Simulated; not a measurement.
## O_i (6-fold void) (−2) in a 57-atom cell of In6TeO12 (R-3)

Wanted: the geometry of O_i (6-fold void) at charge −2 in In6TeO12 (R-3), and the states that it brings. We take a cell of 57 host atoms with 1 O put in.

Main program and level: unnamed code; plane-wave PAW DFT, LDA; relaxation and single points of a defect supercell at fixed charge in a uniform background.

## 1. The starting structure

The cell holds 58 atoms: 18 In, 3 Te and 37 O. Its edges and angles: a = 9.389 Å, b = 9.389 Å, c = 8.938 Å, α = 90.0°, β = 90.0°, γ = 120.0°. It derives from In6TeO12 (space group R-3). Nearest the centre at fractional (0.000, 1.000, 0.500): O58 at 0.00 Å, O39 at 2.18 Å, O49 at 2.18 Å, O40 at 2.18 Å, O36 at 2.18 Å, O55 at 2.18 Å, O33 at 2.18 Å, In13 at 2.56 Å. The cell carries charge −2.

Known beforehand: the electronic dielectric constant, (4.84, 4.84, 4.75), and the static one, (15.58, 15.58, 14.15), computed on the host (DFPT, LDA).

The cell's shortest repeat is 8.9 Å.

## 2. Geometry, LDA

Each atom starts 0.05 Å or so off its site in a random direction: a symmetric start keeps its symmetry, and would miss off-centre moves and Jahn–Teller distortions. Forces are taken at the zone centre alone. The cell holds 2 electrons more than the neutral one, with a uniform background that keeps it neutral on the whole.

A first try with fixed occupations did not converge (80 cycles in all, 22 s). This run has a Fermi–Dirac width of 0.01 eV.

qm2.relax_smeared/input.yaml reads:

```yaml
crystal:
  lattice:
    - [9.38912535, 0.0, 0.0]
    - [-4.69456267, 8.13122107, 0.0]
    - [0.0, 0.0, 8.93815387]
  atoms:
    - { symbol: In, position: [0.08186484, 0.45211137, 0.31128852] }
    - { symbol: In, position: [0.41519817, 0.11877803, 0.97795518] }
    - { symbol: In, position: [0.7485315, 0.7854447, 0.64462185] }
    - { symbol: In, position: [0.2514685, 0.2145553, 0.35537815] }
    - { symbol: In, position: [0.58480183, 0.88122197, 0.02204482] }
    - { symbol: In, position: [0.91813516, 0.54788863, 0.68871148] }
    - { symbol: In, position: [0.29642014, 0.41519817, 0.02204482] }
    - { symbol: In, position: [0.62975347, 0.08186484, 0.68871148] }
    - { symbol: In, position: [0.9630868, 0.7485315, 0.35537815] }
    - { symbol: In, position: [0.0369132, 0.2514685, 0.64462185] }
    - { symbol: In, position: [0.37024653, 0.91813516, 0.31128852] }
    - { symbol: In, position: [0.70357986, 0.58480183, 0.97795518] }
    - { symbol: In, position: [0.2145553, 0.9630868, 0.64462185] }
    - { symbol: In, position: [0.54788863, 0.62975347, 0.31128852] }
    - { symbol: In, position: [0.88122197, 0.29642014, 0.97795518] }
    - { symbol: In, position: [0.11877803, 0.70357986, 0.02204482] }
    - { symbol: In, position: [0.45211137, 0.37024653, 0.68871148] }
    - { symbol: In, position: [0.7854447, 0.0369132, 0.35537815] }
    - { symbol: Te, position: [0.0, 0.0, 0.0] }
    - { symbol: Te, position: [0.33333333, 0.66666667, 0.66666667] }
    - { symbol: Te, position: [0.66666667, 0.33333333, 0.33333333] }
    - { symbol: O, position: [0.30300262, 0.47972085, 0.78256286] }
    - { symbol: O, position: [0.63633595, 0.14638752, 0.44922953] }
    - { symbol: O, position: [0.96966929, 0.81305419, 0.1158962] }
    - { symbol: O, position: [0.14638752, 0.51005157, 0.55077047] }
    - { symbol: O, position: [0.47972085, 0.17671823, 0.21743714] }
    - { symbol: O, position: [0.81305419, 0.8433849, 0.8841038] }
    - { symbol: O, position: [0.17671823, 0.69699738, 0.78256286] }
    - { symbol: O, position: [0.51005157, 0.36366405, 0.44922953] }
    - { symbol: O, position: [0.8433849, 0.03033071, 0.1158962] }
    - { symbol: O, position: [0.31028737, 0.44558428, 0.27001984] }
    - { symbol: O, position: [0.6436207, 0.11225095, 0.93668651] }
    - { symbol: O, position: [0.97695404, 0.77891761, 0.60335318] }
    - { symbol: O, position: [0.11225095, 0.46863024, 0.06331349] }
    - { symbol: O, position: [0.44558428, 0.13529691, 0.72998016] }
    - { symbol: O, position: [0.77891761, 0.80196357, 0.39664682] }
    - { symbol: O, position: [0.13529691, 0.68971263, 0.27001984] }
    - { symbol: O, position: [0.46863024, 0.3563793, 0.93668651] }
    - { symbol: O, position: [0.80196357, 0.02304596, 0.60335318] }
    - { symbol: O, position: [0.22108239, 0.19803643, 0.60335318] }
    - { symbol: O, position: [0.55441572, 0.86470309, 0.27001984] }
    - { symbol: O, position: [0.88774905, 0.53136976, 0.93668651] }
    - { symbol: O, position: [0.18694581, 0.1566151, 0.1158962] }
    - { symbol: O, position: [0.52027915, 0.82328177, 0.78256286] }
    - { symbol: O, position: [0.85361248, 0.48994843, 0.44922953] }
    - { symbol: O, position: [0.1566151, 0.96966929, 0.8841038] }
    - { symbol: O, position: [0.48994843, 0.63633595, 0.55077047] }
    - { symbol: O, position: [0.82328177, 0.30300262, 0.21743714] }
    - { symbol: O, position: [0.19803643, 0.97695404, 0.39664682] }
    - { symbol: O, position: [0.53136976, 0.6436207, 0.06331349] }
    - { symbol: O, position: [0.86470309, 0.31028737, 0.72998016] }
    - { symbol: O, position: [0.03033071, 0.18694581, 0.8841038] }
    - { symbol: O, position: [0.36366405, 0.85361248, 0.55077047] }
    - { symbol: O, position: [0.69699738, 0.52027915, 0.21743714] }
    - { symbol: O, position: [0.02304596, 0.22108239, 0.39664682] }
    - { symbol: O, position: [0.3563793, 0.88774905, 0.06331349] }
    - { symbol: O, position: [0.68971263, 0.55441572, 0.72998016] }
    - { symbol: O, position: [0.0, 1.0, 0.5] }
  host:
    repeats: [1, 1, 1]
    atoms:
      - { symbol: In, position: [0.08186484, 0.45211137, 0.31128852] }
      - { symbol: In, position: [0.41519817, 0.11877803, 0.97795518] }
      # ... 55 more atoms of the perfect host
total_charge: -2
basis:
  ecutwfc: 420
  xc_grid: 2
hamiltonian:
  xc: lda
kpoints:
  mp_grid: { grid: [1, 1, 1] }
scf:
  occupations: { method: fermi_dirac, width: 0.01 }
  max_iter: 80
output:
  forces: true
  charged_corrections:
    epsilon: [4.84, 4.84, 4.75]
    static_epsilon: [15.58, 15.58, 14.15]
    defect_position: [0.0, 1.0, 0.5]
relax:
  f_tol: 0.02
  max_steps: 80
  random_displacement: { amplitude: 0.05, seed: 9541 }
checkpoint:
  write: "../qm2.relax_smeared.run"
  compress: false
  write_wavefunctions: true
  write_every: 100000
```

On the command line:

```
dft run input.yaml --threads 4 --pin off --max-ram 6594MiB --backend cpu --events-out ev --progress --plain --runs-dir out
```

Numbers of over 12 decimals in the logs are rounded to 6 here.

The program printed:

```text
[... repeated set-up lines and file paths are left out, and long positions are rounded to six places ...]
Engine: dft, aarch64-unknown-linux-gnu
Pseudopotentials: kind: paw
Pseudopotential: In, paw, valence charge 13, recommended cutoff 420 eV (normal), In.paw
Pseudopotential: Te, paw, valence charge 16, recommended cutoff 420 eV (normal), Te.paw
Pseudopotential: O, paw, valence charge 6, recommended cutoff 420 eV (normal), O.paw
Functional definition: SPW92
  exchange = slater_x
  correlation = pw_c
Crystal: 58 atoms, lattice volume = 682.384 Å³
Basis set: ecut = 420 eV, 13385 PW (Γ), exchange–correlation on 128×128×120 points (8 copies of the dense FFT grid, shifted against one another)
Bands: 311, of which v1, the nominal top of the filled ones, is band 253 counted from 1 (252 counted from 0)
Symmetry: 1 space group operations
k-points: 1
Non-local potential: In, projectors of the file, l = 0: 2, l = 1: 2, l = 2: 2, l = 3: 2
Non-local potential: Te, projectors of the file, l = 0: 2, l = 1: 2, l = 2: 2, l = 3: 2
Non-local potential: O, projectors of the file, l = 0: 2, l = 1: 2, l = 2: 1
PAW form: soft (Blöchl's): semilocal exchange-correlation on the pseudo side does not see the compensation charge
PAW frozen core: In, regenerated for the run's functional, and the local potential with it (the file was generated under x = pbe(κ = 0.804, μ = 0.219515), c = pbe(β = 0.066725))
PAW frozen core: Te, regenerated for the run's functional, and the local potential with it (the file was generated under x = pbe(κ = 0.804, μ = 0.219515), c = pbe(β = 0.066725))
PAW frozen core: O, regenerated for the run's functional, and the local potential with it (the file was generated under x = pbe(κ = 0.804, μ = 0.219515), c = pbe(β = 0.066725))
PAW one-centre angular grid: In, 590 points (default); XC on 64 Gauss nodes
PAW one-centre angular grid: Te, 590 points (default); XC on 64 Gauss nodes
PAW one-centre angular grid: O, 110 points (default); XC on 64 Gauss nodes
Initial density: superposition of atomic densities (neutral atoms scaled as one to the charged cell's electrons: chi_scale 0, normalization atom), corrected by the library's trained network
Initial wavefunctions: pseudopotential atomic-orbital guess
Functional: x = slater, c = lda
SCF iter   1: F=—  HF=-139222.981438 eV  |F-HF|=—  |Δ(HF+E_count)|=         —  Δρ=3.05e-2  dr2=4.90e0  ethr=1.77e-3  ⟨swp⟩=6.0  Hψ=1300  notcnv=0  defer=2
preconditioner: auto → LDOS  [metal: Δε(μ)=0.021 eV  Ē_g=15.794 eV  σ=0.010 eV  W_gap=0.47  n_scr=198 (ndim 8)  ℏωp=31.0 eV  f_vac=0.033  D(μ)=77.57/eV (n_scr^D=1116)  β→1.0]
SCF iter   2: F=—  HF=-139223.141797 eV  |F-HF|=—  |Δ(HF+E_count)|=   1.60e-1  Δρ=4.46e-2  dr2=6.30e0  ethr=9.69e-4  ⟨swp⟩=3.0  Hψ=613  notcnv=0  defer=48
SCF iter   3: F=—  HF=-139221.848217 eV  |F-HF|=—  |Δ(HF+E_count)|=    1.29e0  Δρ=3.43e-2  dr2=1.39e1  ethr=9.69e-4  ⟨swp⟩=3.0  Hψ=496  notcnv=0  defer=48
SCF iter   4: F=—  HF=-139221.571637 eV  |F-HF|=—  |Δ(HF+E_count)|=   2.77e-1  Δρ=1.73e-2  dr2=1.15e0  ethr=9.69e-4  ⟨swp⟩=2.0  Hψ=570  notcnv=0  defer=48
SCF iter   5: F=—  HF=-139221.912267 eV  |F-HF|=—  |Δ(HF+E_count)|=   3.41e-1  Δρ=3.19e-2  dr2=2.84e0  ethr=2.27e-4  ⟨swp⟩=2.0  Hψ=570  notcnv=0  defer=48  recentre
SCF iter   6: F=—  HF=-139221.600103 eV  |F-HF|=—  |Δ(HF+E_count)|=   3.12e-1  Δρ=2.59e-2  dr2=1.71e0  ethr=2.27e-4  ⟨swp⟩=2.0  Hψ=475  notcnv=0  defer=48
SCF iter   7: F=—  HF=-139221.513172 eV  |F-HF|=—  |Δ(HF+E_count)|=   8.69e-2  Δρ=2.14e-2  dr2=1.19e0  ethr=2.27e-4  ⟨swp⟩=1.0  Hψ=263  notcnv=0  defer=48
SCF iter   8: F=—  HF=-139221.531768 eV  |F-HF|=—  |Δ(HF+E_count)|=   1.86e-2  Δρ=2.42e-2  dr2=1.37e0  ethr=2.27e-4  ⟨swp⟩=2.0  Hψ=465  notcnv=0  defer=48
SCF iter   9: F=—  HF=-139221.481430 eV  |F-HF|=—  |Δ(HF+E_count)|=   5.03e-2  Δρ=1.84e-2  dr2=8.72e-1  ethr=2.27e-4  ⟨swp⟩=1.0  Hψ=358  notcnv=0  defer=48
SCF iter  10: F=—  HF=-139221.467506 eV  |F-HF|=—  |Δ(HF+E_count)|=   1.39e-2  Δρ=1.47e-2  dr2=6.00e-1  ethr=1.72e-4  ⟨swp⟩=1.0  Hψ=263  notcnv=0  defer=48
SCF iter  11: F=—  HF=-139221.455675 eV  |F-HF|=—  |Δ(HF+E_count)|=   1.18e-2  Δρ=1.03e-2  dr2=3.19e-1  ethr=1.19e-4  ⟨swp⟩=1.0  Hψ=263  notcnv=0  defer=48
SCF iter  12: F=—  HF=-139221.447376 eV  |F-HF|=—  |Δ(HF+E_count)|=   8.30e-3  Δρ=7.96e-3  dr2=5.30e-1  ethr=6.30e-5  ⟨swp⟩=2.0  Hψ=276  notcnv=0  defer=48
SCF iter  13: F=—  HF=-139221.442660 eV  |F-HF|=—  |Δ(HF+E_count)|=   4.72e-3  Δρ=2.86e-3  dr2=3.96e-2  ethr=6.30e-5  ⟨swp⟩=1.0  Hψ=358  notcnv=0  defer=48
SCF iter  14: F=—  HF=-139221.442238 eV  |F-HF|=—  |Δ(HF+E_count)|=   4.22e-4  Δρ=3.46e-3  dr2=3.63e-2  ethr=7.83e-6  ⟨swp⟩=1.0  Hψ=263  notcnv=0  defer=48
SCF iter  15: F=—  HF=-139221.441693 eV  |F-HF|=—  |Δ(HF+E_count)|=   5.44e-4  Δρ=2.47e-3  dr2=1.40e-2  ethr=7.17e-6  ⟨swp⟩=1.0  Hψ=263  notcnv=0  defer=48
SCF iter  16: F=—  HF=-139221.441840 eV  |F-HF|=—  |Δ(HF+E_count)|=   1.47e-4  Δρ=1.63e-3  dr2=2.92e-2  ethr=2.78e-6  ⟨swp⟩=1.0  Hψ=263  notcnv=0  defer=48
SCF iter  17: F=—  HF=-139221.441540 eV  |F-HF|=—  |Δ(HF+E_count)|=   3.01e-4  Δρ=7.59e-4  dr2=6.45e-3  ethr=2.78e-6  ⟨swp⟩=1.0  Hψ=263  notcnv=0  defer=48
SCF iter  18: F=—  HF=-139221.442233 eV  |F-HF|=—  |Δ(HF+E_count)|=   6.93e-4  Δρ=3.24e-4  dr2=9.37e-4  ethr=1.27e-6  ⟨swp⟩=1.0  Hψ=263  notcnv=0  defer=48
SCF iter  19: F=—  HF=-139221.442215 eV  |F-HF|=—  |Δ(HF+E_count)|=   1.75e-5  Δρ=4.33e-5  dr2=2.13e-5  ethr=1.85e-7  ⟨swp⟩=1.0  Hψ=263  notcnv=0  defer=48
SCF iter  20: F=-139221.442210 eV  HF=-139221.442215 eV  |F-HF|=4.86e-6  |Δ(HF+E_count)|=   3.19e-7  Δρ=4.89e-5  dr2=6.53e-6  ethr=1.98e-9  ⟨swp⟩=2.0  Hψ=781  notcnv=0
SCF 1 converged in 20 iterations: F = -139221.442210 eV  dr2 = 6.53e-6
  greatest PAW one-centre occupation: 1.000 electrons in one spin orbital (limit 2), on the Te atom at site 20 (counted from 0), in its partial waves of l = 2
relax step   1: F+E_penalty+E_count = -139221.44221020 eV  Δ(F+E_penalty+E_count) = +0.000e0 eV  max|allowed force component| = 2.207e0 eV/Å  Δτ_max = 0.0000 Å  (20 SCF iters, dr2 threshold 1.00e-5 eV, accepted)
[... the SCF cycles and remarks between the steps are left out from here to the last step ...]
relax step   2: F+E_penalty+E_count = -139223.04728040 eV  Δ(F+E_penalty+E_count) = -1.605e0 eV  max|allowed force component| = 9.172e-1 eV/Å  Δτ_max = 0.1379 Å  (27 SCF iters, dr2 threshold 1.00e-4 eV, accepted)
relax step   3: F+E_penalty+E_count = -139224.00815130 eV  Δ(F+E_penalty+E_count) = -9.609e-1 eV  max|allowed force component| = 8.300e-1 eV/Å  Δτ_max = 0.2000 Å  (19 SCF iters, dr2 threshold 5.26e-5 eV, accepted)
relax step   4: F+E_penalty+E_count = -139224.50595077 eV  Δ(F+E_penalty+E_count) = -4.978e-1 eV  max|allowed force component| = 8.681e-1 eV/Å  Δτ_max = 0.1960 Å  (7 SCF iters, dr2 threshold 1.00e-4 eV, accepted)
relax step   5: F+E_penalty+E_count = -139224.94692579 eV  Δ(F+E_penalty+E_count) = -4.410e-1 eV  max|allowed force component| = 5.024e-1 eV/Å  Δτ_max = 0.2000 Å  (6 SCF iters, dr2 threshold 1.00e-4 eV, accepted)
relax step   6: F+E_penalty+E_count = -139225.21129007 eV  Δ(F+E_penalty+E_count) = -2.644e-1 eV  max|allowed force component| = 5.254e-1 eV/Å  Δτ_max = 0.2000 Å  (6 SCF iters, dr2 threshold 8.45e-5 eV, accepted)
relax step   7: F+E_penalty+E_count = -139225.41113259 eV  Δ(F+E_penalty+E_count) = -1.998e-1 eV  max|allowed force component| = 4.887e-1 eV/Å  Δτ_max = 0.1994 Å  (6 SCF iters, dr2 threshold 9.24e-5 eV, accepted)
relax step   8: F+E_penalty+E_count = -139225.54683018 eV  Δ(F+E_penalty+E_count) = -1.357e-1 eV  max|allowed force component| = 3.415e-1 eV/Å  Δτ_max = 0.2000 Å  (6 SCF iters, dr2 threshold 1.00e-4 eV, accepted)
relax step   9: F+E_penalty+E_count = -139225.62285113 eV  Δ(F+E_penalty+E_count) = -7.602e-2 eV  max|allowed force component| = 2.042e-1 eV/Å  Δτ_max = 0.2000 Å  (6 SCF iters, dr2 threshold 5.69e-5 eV, accepted)
relax step  10: F+E_penalty+E_count = -139225.64681011 eV  Δ(F+E_penalty+E_count) = -2.396e-2 eV  max|allowed force component| = 7.962e-2 eV/Å  Δτ_max = 0.2000 Å  (6 SCF iters, dr2 threshold 1.49e-5 eV, accepted)
relax step  11: F+E_penalty+E_count = -139225.64907109 eV  Δ(F+E_penalty+E_count) = -2.261e-3 eV  max|allowed force component| = 3.143e-2 eV/Å  Δτ_max = 0.0198 Å  (6 SCF iters, dr2 threshold 9.64e-7 eV, accepted)
SCF iter   1: F=—  HF=-139225.648407 eV  |F-HF|=—  |Δ(HF+E_count)|=         —  Δρ=2.86e-4  dr2=1.79e-4  ethr=4.18e-7  ⟨swp⟩=4.0  Hψ=749  notcnv=0  defer=52
SCF iter   2: F=—  HF=-139225.648367 eV  |F-HF|=—  |Δ(HF+E_count)|=   3.98e-5  Δρ=1.39e-4  dr2=4.45e-5  ethr=3.55e-8  ⟨swp⟩=2.0  Hψ=500  notcnv=0  defer=52
SCF iter   3: F=—  HF=-139225.649188 eV  |F-HF|=—  |Δ(HF+E_count)|=   8.21e-4  Δρ=4.71e-5  dr2=1.27e-5  ethr=8.79e-9  ⟨swp⟩=2.0  Hψ=495  notcnv=0  defer=52
SCF iter   4: F=—  HF=-139225.649186 eV  |F-HF|=—  |Δ(HF+E_count)|=   2.40e-6  Δρ=1.21e-5  dr2=1.03e-6  ethr=2.52e-9  ⟨swp⟩=2.0  Hψ=469  notcnv=0  defer=52
SCF iter   5: F=-139225.649185 eV  HF=-139225.649185 eV  |F-HF|=3.98e-8  |Δ(HF+E_count)|=   1.89e-7  Δρ=3.70e-6  dr2=8.41e-8  ethr=1.98e-11  ⟨swp⟩=3.0  Hψ=1270  notcnv=0
SCF 12 converged in 5 iterations: F = -139225.649185 eV  dr2 = 8.41e-8
relax step  12: F+E_penalty+E_count = -139225.64918542 eV  Δ(F+E_penalty+E_count) = -1.143e-4 eV  max|allowed force component| = 1.166e-3 eV/Å  Δτ_max = 0.0036 Å  (5 SCF iters, accepted)
NSCF: frozen V_eff on 1 k-points
the band table was solved once a step of the walk had ended and its energy, with any forces and stress, was formed, with the checks that follow a solve (1171 applications of the Hamiltonian). They found nothing against the state; [...]
SCF converged after 5 iterations
Free energy (F): -139225.649185 eV
Harris-Foulkes:  -139225.649185 eV  (|F-HF|=3.98e-8)
Internal energy: -139225.649185 eV  (E = F + TS)
E sigma→0 (E₀):  -139225.649185 eV
Fermi energy:    10.463598 eV
--- Per-component energies (eV) ---
  E_band       = -351.584947
  E_kinetic    = 11515.278473
  E_local      = -32006.675052  (includes V_loc(G=0)·N_el)
  E_nonlocal   = 7693.214348
  E_hartree    = 13107.331075
  E_xc         = -6895.684943
  E_vxc        = -5591.100782  (∫ρ·V_xc dr)
  E_paw        = -91392.574060  (= ΣΔE_a)
  E_vpaw       = -8177.051346  (= ΣTr[D̂ρ^β])
  E_aug_tail   = 0.092584  (compensation charges beyond the density's cutoff)
  E_ewald      = -41257.375343
  E_core_change = 10.743734  (= ΣΔE_core)
  E_smearing   = -0.000000  (= −TS)
  E_closure    = 0.000000  (closes the sum)
  E_deformation_potential = -36.597846  (in the stress; not in F)
  Σ components = -139225.649185   (vs F -139225.649185, Δ=0.00e0)
--- Forces (eV/Å), atoms counted from 1 ---
  atom   1  In     0.00038683     0.00086105    -0.00030596
  atom   2  In     0.00042358    -0.00042565     0.00002003
  atom   3  In     0.00106064     0.00035517     0.00060862
  [... 9 atoms left out ...]
  atom  13  In    -0.00089102     0.00066629     0.00047922
  [... 4 atoms left out ...]
  atom  18  In    -0.00009548    -0.00038619    -0.00051663
  [... 14 atoms left out ...]
  atom  33  O     -0.00051971    -0.00014017    -0.00016348
  [... 2 atoms left out ...]
  atom  36  O      0.00045931     0.00000134     0.00014367
  [... 2 atoms left out ...]
  atom  39  O      0.00015781     0.00045696    -0.00025585
  atom  40  O      0.00034923    -0.00038720    -0.00024162
  [... 8 atoms left out ...]
  atom  49  O     -0.00023013     0.00041165     0.00013688
  [... 5 atoms left out ...]
  atom  55  O     -0.00014213    -0.00038524     0.00014092
  [... 2 atoms left out ...]
  atom  58  O      0.00008588    -0.00010037     0.00023941
  max |Σ_I F_I| component: 4.72e-5 eV/Å
--- Charged-cell corrections in eV (Makov–Payne, q = -2.000 e, ε = [15.580, 15.580, 14.150]) ---
  F (periodic)     = -139225.649185  (uncorrected; the corrections below are reported, never added to it)
  E_corr1          = +0.619121  (monopole, q²α_M/2ε̄L, of the cell on which ε is isotropic)
  F Makov-Payne    = -139225.030065  (F + E_corr1; no measured alignment; for a localised charge, not one spread in a band: unchecked)
  no potential alignment in this run, which stands beside a crystal: run the host's input off dft write-host-input, and read the two finished runs by dft place-levels (neither reads a slab, a wire or a sheet, whose cell leaves a vacuum)
--- Band table (eV) ---
  k-point 0: bands = ["-28.2195", "-28.2194", "-28.1379", "-28.1098", [... 303 left out ...] "19.9778", "20.0284", "20.0808", "20.0808"]
--- Relaxed structure (12 steps of the walk, 12 accepted, 0 SCFs on fresh bases) ---
  F+E_penalty+E_count = -139225.64918542 eV   max|allowed force component| = 1.166e-3 eV/Å
  atoms:
    - { symbol: In, position: [0.078306, 0.451428, 0.316794] }
    - { symbol: In, position: [0.413673, 0.122045, 0.975060] }
    - { symbol: In, position: [0.775628, 0.802294, 0.637288] }
    [... 9 atoms left out ...]
    - { symbol: In, position: [0.199976, 0.975155, 0.637290] }
    [... 4 atoms left out ...]
    - { symbol: In, position: [0.780358, 0.038626, 0.345965] }
    [... 14 atoms left out ...]
    - { symbol: O, position: [0.992936, 0.746937, 0.577970] }
    [... 2 atoms left out ...]
    - { symbol: O, position: [0.784680, 0.803463, 0.390665] }
    [... 2 atoms left out ...]
    - { symbol: O, position: [0.754448, 0.009333, 0.577974] }
    - { symbol: O, position: [0.255330, 0.247823, 0.577973] }
    [... 8 atoms left out ...]
    - { symbol: O, position: [0.198809, 0.983043, 0.390666] }
    [... 5 atoms left out ...]
    - { symbol: O, position: [0.019225, 0.217590, 0.390667] }
    [... 2 atoms left out ...]
    - { symbol: O, position: [0.000906, 1.001364, 0.675226] }
```

The job ended after 64 s (4 threads of Arm Neoverse V2, shared host; peak memory 0.96 GiB).

Relaxation path:

| step | energy less that of the first step (eV) | largest force component (eV/Å) |
| --- | --- | --- |
| 1 | 0.0000 | 2.2067 |
| 2 | -1.6051 | 0.9172 |
| 3 | -2.5659 | 0.8300 |
| 4 | -3.0637 | 0.8681 |
| 5 | -3.5047 | 0.5024 |
| 6 | -3.7691 | 0.5254 |
| 7 | -3.9689 | 0.4887 |
| 8 | -4.1046 | 0.3415 |
| 9 | -4.1806 | 0.2042 |
| 10 | -4.2046 | 0.0796 |
| 11 | -4.2069 | 0.0314 |
| 12 | -4.2070 | 0.0012 |

The atoms that moved most (Å, from the sites as typed, ahead of the random displacement, the mean shift of all atoms taken out):

| atom | dx | dy | dz | length |
| --- | --- | --- | --- | --- |
| O58 | 0.000 | 0.000 | 1.565 | 1.565 |
| O33 | 0.298 | -0.271 | -0.228 | 0.463 |
| O40 | 0.086 | 0.394 | -0.228 | 0.463 |
| O39 | -0.384 | -0.123 | -0.228 | 0.463 |
| O45 | 0.210 | -0.229 | -0.100 | 0.326 |
| O29 | 0.094 | 0.296 | -0.100 | 0.326 |
| O23 | -0.303 | -0.067 | -0.100 | 0.326 |
| O48 | -0.048 | -0.237 | -0.068 | 0.251 |

The largest force component ends at 0.0012 eV/Å, within the tolerance of 0.02 eV/Å. The energy fell by 4.21 eV, counted from the randomly displaced start.

Neighbours of O58 at the end:

| atom | distance (Å) |
| --- | --- |
| In10 | 2.032 |
| In13 | 2.032 |
| In3 | 2.032 |
| O40 | 2.508 |
| O39 | 2.508 |
| O33 | 2.508 |
| O27 | 2.591 |
| O46 | 2.592 |
| O52 | 2.592 |

(Part 1 of 2 ends here.)

[Logs are printed without paths, hosts, clocks, repeated set-up lines and the standing remarks that a program may print on its own settings, such as how far it seeks lower states.]

[Hosts, paths, dates, database ids (printed as entryN), source tags and the programs' standing remarks are cut or masked in the printed files.]

[A defect's name tells the site on which it was built; relaxed atoms can leave that site.]

[For some hosts the program warned that the k-mesh of the response run may be too coarse for force constants and the static dielectric constant; such warnings are not shown here.]
